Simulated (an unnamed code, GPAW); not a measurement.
# Mg3SbP (model structure): plasmons and their dispersion

Aim: the loss function of Mg3SbP (model structure) against energy and momentum transfer, as electron energy-loss or inelastic X-ray scattering sees it. The structure is a model built here, which may or may not match a known phase. It was built so: All Ca replaced by Mg and N replaced by P in the Pm-3m structure of Ca3SbN. The cell is first relaxed with the unnamed code.

Program: GPAW 26.7.0. Level of theory: DFT, RPBE, plane-wave PAW (GPAW data sets), scalar-relativistic, RPA, finite momentum transfer. Results are calculated unless marked as measured.

## Step 1: The starting structure

It takes space group Pm-3m (No. 221, cubic). The conventional cell has a = 4.446 Å, b = 4.446 Å, c = 4.446 Å, α = 90.00°, β = 90.00°, γ = 90.00°. Sb has 6 Mg at 2.22 Å nearest. P has 12 Mg at 3.14 Å nearest. Nearest to Mg lie 2 Sb at 2.22 Å and 4 P at 3.14 Å and 8 Mg at 3.14 Å. All Ca replaced by Mg and N replaced by P in the Pm-3m structure of Ca3SbN. Farther neighbours are not listed.

## Step 2: Relaxation

Spectra hang on bond lengths, so the cell is first brought to its minimum.

This step: DFT, RPBE, plane-wave PAW, default files, scalar-relativistic, relaxation (unnamed code).

Input file input.yaml:

```yaml
crystal:
  lattice:
    - [4.44564524, 0.0, 0.0]
    - [0.0, 4.44564524, 0.0]
    - [0.0, 0.0, 4.44564524]
  atoms:
    - { symbol: Sb, position: [0.5, 0.5, 0.5] }
    - { symbol: P, position: [0.0, 0.0, 0.0] }
    - { symbol: Mg, position: [0.5, 0.5, 0.0] }
    - { symbol: Mg, position: [0.5, 0.0, 0.5] }
    - { symbol: Mg, position: [0.0, 0.5, 0.5] }
kpoints:
  mp_grid: { grid: [5, 5, 5] }
scf:
  occupations: { method: fermi_dirac, width: 0.05 }
hamiltonian:
  xc: rpbe
output:
  forces: true
  stress: true
relax:
  f_tol: 0.02
  max_steps: 50
  cell: {}
```

Launch:

```
$ dft run input.yaml --threads 1 --pin off --max-ram 4096MiB --backend cpu --events-out ev --progress --plain --runs-dir out
```

Numbers of over 12 decimals in the logs are rounded to 6 here.

Output:

```text
Engine: dft, aarch64-unknown-linux-gnu
Pseudopotentials: kind: paw
Pseudopotential: Sb, paw, valence charge 15, recommended cutoff 420 eV (normal), Sb.paw
Pseudopotential: P, paw, valence charge 5, recommended cutoff 420 eV (normal), P.paw
Pseudopotential: Mg, paw, valence charge 10, recommended cutoff 420 eV (normal), Mg.paw
Functional definition: RPBE
  parameter kappa = 0.804
[...]
F+E_penalty+E_count = -13030.15462378 eV   max|allowed force component| = 1.901e-29 eV/Å   (the final SCF, on the basis selected at the relaxed cell)
  cell:  # Å, volume = 145.4690 Å³
    - [5.259246, 0, 0]
    - [0, 5.259246, 0]
    - [0, 0, 5.259246]
  atoms:
    - { symbol: Sb, position: [0.5, 0.5, 0.5] }
    - { symbol: P, position: [0, 0, 0] }
    - { symbol: Mg, position: [0.5, 0.5, 0] }
    - { symbol: Mg, position: [0.5, 0, 0.5] }
    - { symbol: Mg, position: [0, 0.5, 0.5] }
[key lines of the parts left out:]
SCF converged after 6 iterations
Free energy (F): -13030.154624 eV
Fermi energy:    5.001784 eV
P = ⅓ Tr σ = 0.0066 GPa (0.066 kbar)
```

Elapsed: 17 s, on 1 thread of Arm Neoverse V2, shared host; peak memory 0.38 GiB.

Step by step:

```
step  energy less that of the first step (eV)  largest force component (eV/Å)  pressure (GPa)  volume (Å³)
   1                                   0.0000                          0.0000           49.16        87.86
   2                                  -3.0857                          0.0000           26.36       101.35
   3                                  -4.8009                          0.0000           12.12       116.15
   4                                  -5.5265                          0.0000            2.84       132.57
   5                                  -5.5850                          0.0000           -0.33       140.43
   6                                  -5.5860                          0.0000            0.01       139.54
  7*                                  -5.7139                          0.0000            1.52       139.54
   8                                  -5.7383                          0.0000            0.44       143.64
   9                                  -5.7407                          0.0000            0.01       145.47
 10*                                  -5.7411                          0.0000            0.01       145.47
```

Relaxation steps marked * repeat the geometry before them on a plane-wave basis chosen anew for their cell, so energy and pressure can jump there.

Forces are held to the 48 operations that the run works with; a distortion that breaks them can't arise in this run.

```csv
cell as run,before,after,change
a (Å),4.446,5.259,+18.3 %
b (Å),4.446,5.259,+18.3 %
c (Å),4.446,5.259,+18.3 %
volume (Å³/atom),17.57,29.09,+65.6 %
```

Final coordinates:

```cif
data_structure
_symmetry_space_group_name_H-M 'P 1'
_symmetry_Int_Tables_number 1
_cell_length_a 5.2592
_cell_length_b 5.2592
_cell_length_c 5.2592
_cell_angle_alpha 90.000
_cell_angle_beta 90.000
_cell_angle_gamma 90.000
_cell_volume 145.47
loop_
_atom_site_label
_atom_site_type_symbol
_atom_site_fract_x
_atom_site_fract_y
_atom_site_fract_z
_atom_site_occupancy
Sb1 Sb 0.50000 0.50000 0.50000 1
P2 P 0.00000 0.00000 0.00000 1
Mg3 Mg 0.50000 0.50000 0.00000 1
Mg4 Mg 0.50000 0.00000 0.50000 1
Mg5 Mg 0.00000 0.50000 0.50000 1
```

The relaxation ends with a pressure of 0.01 GPa.

## Step 3: Ground state

First the ground state: is it a metal or has it a gap?

This step: DFT, RPBE, plane-wave PAW (GPAW data sets), scalar-relativistic, ground state (GPAW 26.7.0).

Input file gs.py:

```python
from ase import Atoms
from ase.dft.bandgap import bandgap
from gpaw import GPAW, PW, FermiDirac

atoms = Atoms(['Sb', 'P', 'Mg', 'Mg', 'Mg'],
              cell=[[5.25924646, 0.00000000, 0.00000000],
                    [0.00000000, 5.25924646, 0.00000000],
                    [0.00000000, 0.00000000, 5.25924646]],
              scaled_positions=[[0.50000000, 0.50000000, 0.50000000],
                                [1.00000000, 1.00000000, 0.00000000],
                                [0.50000000, 0.50000000, 1.00000000],
                                [0.50000000, 0.00000000, 0.50000000],
                                [1.00000000, 0.50000000, 0.50000000]],
              pbc=[True, True, True])
atoms.calc = GPAW(mode=PW(400), xc='RPBE', kpts={'size': (4, 4, 4), 'gamma': True},
                  occupations=FermiDirac(0.05), maxiter=150, txt='gs.txt')
print('energy (eV)', atoms.get_potential_energy())
print('Fermi level (eV)', atoms.calc.get_fermi_level())
print('valence electrons', atoms.calc.get_number_of_electrons())
print('gap (eV)', bandgap(atoms.calc, output=None)[0])
print('direct gap (eV)', bandgap(atoms.calc, direct=True, output=None)[0])
atoms.calc.write('gs.gpw')
```

Launch:

```
$ OMP_NUM_THREADS=1 python gs.py
```

Output:

```text
__  _  _
 | _ |_)|_||  |
 |__||  | ||/\| - 26.7.0

Versions:
  Python: 3.12.14
  ASE:    3.29.0
  Numpy:  2.5.5
  Scipy:  1.18.1
  Libxc:  7.0.0

Input parameters:
  mode=PW(ecut=400.0),
  kpts=MonkhorstPack(size=(4, 4, 4), gamma=True),
  maxiter=150,
  occupations=Occupations(name='fermi-dirac', width=0.05, fixmagmom=False),
  xc=XC(name='RPBE')

Diagonalizing LCAO Hamiltonian
Converting LCAO to pw mode
[...]
|         17 |        -7.527 |     2.000 |
|         18 |        -4.835 |     2.000 |
[...]
|         32 |         9.447 |     0.000 |
|         33 |         9.447 |     0.000 |

Gap: 0.075 eV
Transition (v -> c):
  (s=0, k=0, n=24, [0.00, 0.00, 0.00]) -> (s=0, k=0, n=25, [0.00, 0.00, 0.00])
No difference between direct/indirect transitions

--- standard output ---
energy (eV) -11.285738
Fermi level (eV) 3.222189
valence electrons 50.0
gap (eV) 0.075051
direct gap (eV) 0.075051
[key lines of the parts left out:]
Converged in 12 steps
Free energy:     -11.290691
dipole moment: (-21.793808, -21.793808, -21.793808)  # |e|*Ang
```

Read-outs, printed or worked out from the files:

```
energy       : -11.29 eV
Fermi energy : 3.222 eV
electrons    : 50
```

The gap, 0.08 eV, is so small that the occupations stay smeared.

## Step 4: Bands for the response

At the fixed density, many empty bands are solved on the mesh of the response, since the spectrum sums over them.

This step: DFT, RPBE, plane-wave PAW (GPAW data sets), scalar-relativistic, bands at fixed density (GPAW 26.7.0).

Input file nscf.py:

```python
from ase.dft.bandgap import bandgap
from gpaw import GPAW, FermiDirac

calc = GPAW('gs.gpw').fixed_density(kpts={'size': (6, 6, 6), 'gamma': True}, nbands=78, convergence={'bands': 72},
                                    occupations=FermiDirac(0.05), txt='nscf.txt')
print('gap (eV)', bandgap(calc, output=None)[0])
print('direct gap (eV)', bandgap(calc, direct=True, output=None)[0])
print('top band over the Fermi level (eV)', min(calc.get_eigenvalues(kpt=k)[71] for k in range(len(calc.get_ibz_k_points()))) - calc.get_fermi_level())
calc.write('full.gpw', mode='all')
```

Launch:

```
$ OMP_NUM_THREADS=1 python nscf.py
```

Output:

```text
Diagonalizing LCAO Hamiltonian
Converting LCAO to pw mode
convergence criteria:
- Maximum integral of absolute [eigenst]ate change: 4e-08 eV^2 / valence electron
maximum number of iterations: 150

SCF iterations
|iter     |      energy | eigst |  dens |
|iter:   1||             | +3.39 |       |
|iter:   2||             | +2.80 |       |
|iter:   3||             | +2.23 |       |
[...]
|iter:  35||             | -7.27 |       |
|iter:  36||             | -7.35 |       |
|iter:  37||             | -7.69c|       |
SCF steps: 37
  __  _  _
 | _ |_)|_||  |
 |__||  | ||/\| - 26.7.0

Versions:
  Python: 3.12.14
  ASE:    3.29.0
  Numpy:  2.5.5
  Scipy:  1.18.1
  Libxc:  7.0.0

Input parameters:
  mode=PW(ecut=400.0),
  convergence={'bands': 72},
  gpts=array([25, 25, 25]),
  kpts=MonkhorstPack(size=(6, 6, 6), gamma=True),
  maxiter=150,
  nbands=78,
  occupations=Occupations(name='fermi-dirac', width=0.05, fixmagmom=False),
  parallel={},
  xc=XC(name='RPBE')

--- standard output ---
gap (eV) 0.075051
direct gap (eV) 0.075051
top band over the Fermi level (eV) 20.825030
```

## Step 5: Loss at finite momentum

The inverse dielectric function at finite momentum is what electrons and inelastic X-rays measure.

This step: DFT, RPBE, plane-wave PAW (GPAW data sets), scalar-relativistic, RPA, finite momentum transfer (GPAW 26.7.0).

Input file eels.py:

```python
import numpy as np
from gpaw.response.df import DielectricFunction

df = DielectricFunction('full.gpw', frequencies={'type': 'nonlinear', 'domega0': 0.03, 'omega2': 8},
                        ecut=30,
                        eta=0.05,
                        nbands=72,
                        txt='df.txt')
for i, q_c in enumerate([[0.0000000000, 0.0000000000, 0.1666666667], [0.0000000000, 0.0000000000, 0.3333333333], [0.0000000000, 0.0000000000, 0.5000000000]]):
    df.get_eels_spectrum(xc='RPA', q_c=np.array(q_c), filename=f'eels_{i}.csv')
```

Launch:

```
$ OMP_NUM_THREADS=1 python eels.py
```

Output:

```text
Using integrator: PointIntegrator
NonLinearFrequencyDescriptor(from 0.000 to 100.485 eV, 541 points)
Nonperiodic BCs:  [False False False]
Using integrator: PointIntegrator
NonLinearFrequencyDescriptor(from 0.000 to 100.485 eV, 541 points)
Nonperiodic BCs:  [False False False]
Using integrator: PointIntegrator

Calculating chi0 body with:
    Ground state adapter containing:
    Number of spins: 1
    Number of kpoints: 216
    Number of irreducible kpoints: 20
    Number of completely occupied states: 22
    Number of partially occupied states: 28

    Linear response parametrization:
    q_c: [0.0, 0.0, 0.1666666667]
    Number of frequency points: 541
    Planewave cutoff: 30.0
    Number of bands: 72
    Number of planewaves: 57
    Broadening (eta): 0.05

Integrating chi0 body.

Symmetries of q_c:
    Direct symmetries (Uq -> q): 8
    Indirect symmetries (TUq -> q): 0
In total 8 allowed symmetries.

60 groups of equivalent kpoints. 72.222222% reduction.

Integral kind: spectral function
```

This step gave:

* centre of weight of the strongest loss peak in the window: 12.30 eV

The loss function −Im 1/ε(q,E) has structure finer than the step of the table below, so its rows give means over 0.5 eV, whole bins alone (the curve runs from 0 to 20.8 eV). Peaks (eV: height): q = 0.20 Å⁻¹ 9.89: 1.67, 11.25: 2.49, 11.79: 2.41, 12.59: 2.84, 13.34: 2.51, 14.40: 1.77; q = 0.40 Å⁻¹ 10.81: 1.99, 11.63: 1.93, 12.83: 2.32, 13.34: 2.43; q = 0.60 Å⁻¹ 5.08: 0.512, 10.74: 1.42, 12.50: 2.03, 13.86: 2.24, 14.40: 2.01.

The momentum lies along (0.00, 0.00, 1.00); shown as far as the bands summed reach, 21 eV; sum at mesh points, not converged in k. The loss function −Im 1/ε(q,E) by energy loss; means over each step:

```
energy loss (eV)  q = 0.20 Å⁻¹  q = 0.40 Å⁻¹  q = 0.60 Å⁻¹
             0.5        0.0119        0.0105       0.00893
             1.0        0.0148       0.00865       0.00944
             1.5        0.0324        0.0263        0.0205
             2.0        0.0451        0.0439        0.0332
             2.5        0.0977        0.0604        0.0458
             3.0        0.0925        0.0907        0.0923
             3.5        0.0967        0.0859        0.0972
             4.0         0.162         0.130         0.102
             4.5         0.142         0.243         0.225
             5.0         0.136         0.234         0.298
             5.5         0.310         0.299         0.271
             6.0         0.305         0.268         0.227
             6.5         0.316         0.241         0.283
             7.0         0.359         0.248         0.299
             7.5         0.410         0.415         0.407
             8.0         0.453         0.467         0.488
             8.5         0.400         0.530         0.506
             9.0         0.640         0.760         0.519
             9.5          1.29         0.797         0.641
            10.0          1.37         0.960         0.955
            10.5          1.35          1.49          1.12
            11.0          2.24          1.76          1.19
            11.5          2.29          1.81          1.09
            12.0          1.85          1.52          1.20
            12.5          2.32          2.08          1.79
            13.0          2.21          2.13          1.76
            13.5          2.17          2.21          1.95
            14.0          1.51          1.99          2.00
            14.5          1.46          1.60          1.82
            15.0         0.953          1.05          1.28
            15.5         0.834         0.933          1.13
            16.0         0.799         0.842          1.13
            16.5         0.655         0.789         0.995
            17.0         0.633         0.632         0.768
            17.5         0.486         0.610         0.747
            18.0         0.569         0.591         0.702
            18.5         0.634         0.625         0.772
            19.0         0.472         0.619         0.723
            19.5         0.432         0.504         0.603
            20.0         0.400         0.357         0.388
            20.5         0.383         0.379         0.340
```

## Step 6: Summary of results

| Item | Value |
| --- | --- |
| centre of weight of the strongest loss peak in the window (loss at finite momentum, q = 0.20 per Å) | 12.3 eV |

At q = 0.20 Å⁻¹ the loss function has distinct maxima near 11.3 eV, 11.8 eV, 12.6 eV and 13.4 eV. Loss at finite momentum: the centre of weight of the main loss peak, taken over the points above half height, moves from 12.3 eV at q = 0.20 Å⁻¹ to 13.6 eV at 0.60 Å⁻¹. Heights and fine structure depend on the k-mesh and the broadening typed. Spin-orbit coupling is left out although heavy atoms are present. The window ends at 21 eV, and stronger loss can lie above it. 

[Machine, clock and banner lines and Python warnings are left out of the logs.]

[Logs are printed without paths, hosts, clocks, repeated set-up lines and the standing remarks that a program may print on its own settings, such as how far it seeks lower states.]

[Hosts, paths, dates, database ids (printed as entryN), source tags and the programs' standing remarks are cut or masked in the printed files.]
